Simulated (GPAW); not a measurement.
# Calculated records

```
! title: How the form of the self-energy moves the gap of WO3 (Pm-3m)
! method: DFT, LDA, plane waves, PAW (and 3 further levels or steps)
! program: GPAW 26.7.0
! settings of one run: cutoff 600 eV, GPAW PAW setups 1.2.1 data release, 4×4×4 k-mesh, nbands 364
! cost: 6 runs, 10 min in all on 4 MPI ranks of Arm Neoverse V2, shared host (the runs of this entry)
! notes: The cell and positions are those that the Materials Project relaxed with its own functionals (PBE, PBE+U or r2SCAN), kept fixed. Limits: no spin-orbit coupling. Bands and cutoff are finite, so the gap is not at the basis limit. The miss can reach some tenths of an eV and take either sign; the mesh is an error of its own. The program warns of a poor linear fit in the extrapolation of some level, so the extrapolated values are rough. The 4×4×4 mesh is coarse for this cell, which bears on the long-range parts of exchange and screening.
! G0W0, Godby-Needs plasmon pole: 1.476 eV
! one-shot HSE06: 2.517 eV
! G0W0, extrapolated in the cutoff: 1.722 eV
! one-shot PBE0: 3.131 eV
! G0W0, full frequency, Hilbert transform: 1.438 eV
! known limits: not at the basis limit; no spin-orbit coupling; coarse k mesh
CELL_PARAMETERS angstrom
3.80620 0.00000 0.00000
0.00000 3.80620 0.00000
0.00000 0.00000 3.80620
ATOMIC_POSITIONS crystal
W 0.00000 0.00000 0.00000
O 0.00000 0.00000 0.50000
O 0.00000 0.50000 0.00000
O 0.50000 0.00000 0.00000
```

[Paths, hosts, dates, memory and timing lines, banners, echoed tables and standing remarks are left out of the program output.]

[Logs are printed without paths, hosts, clocks, repeated set-up lines and the standing remarks that a program may print on its own settings, such as how far it seeks lower states.]

[Runs of the session that timed out or met a known fault of the program may be left out.]

[Hosts, paths, dates, database ids (printed as entryN), source tags and the programs' standing remarks are cut or masked in the printed files.]
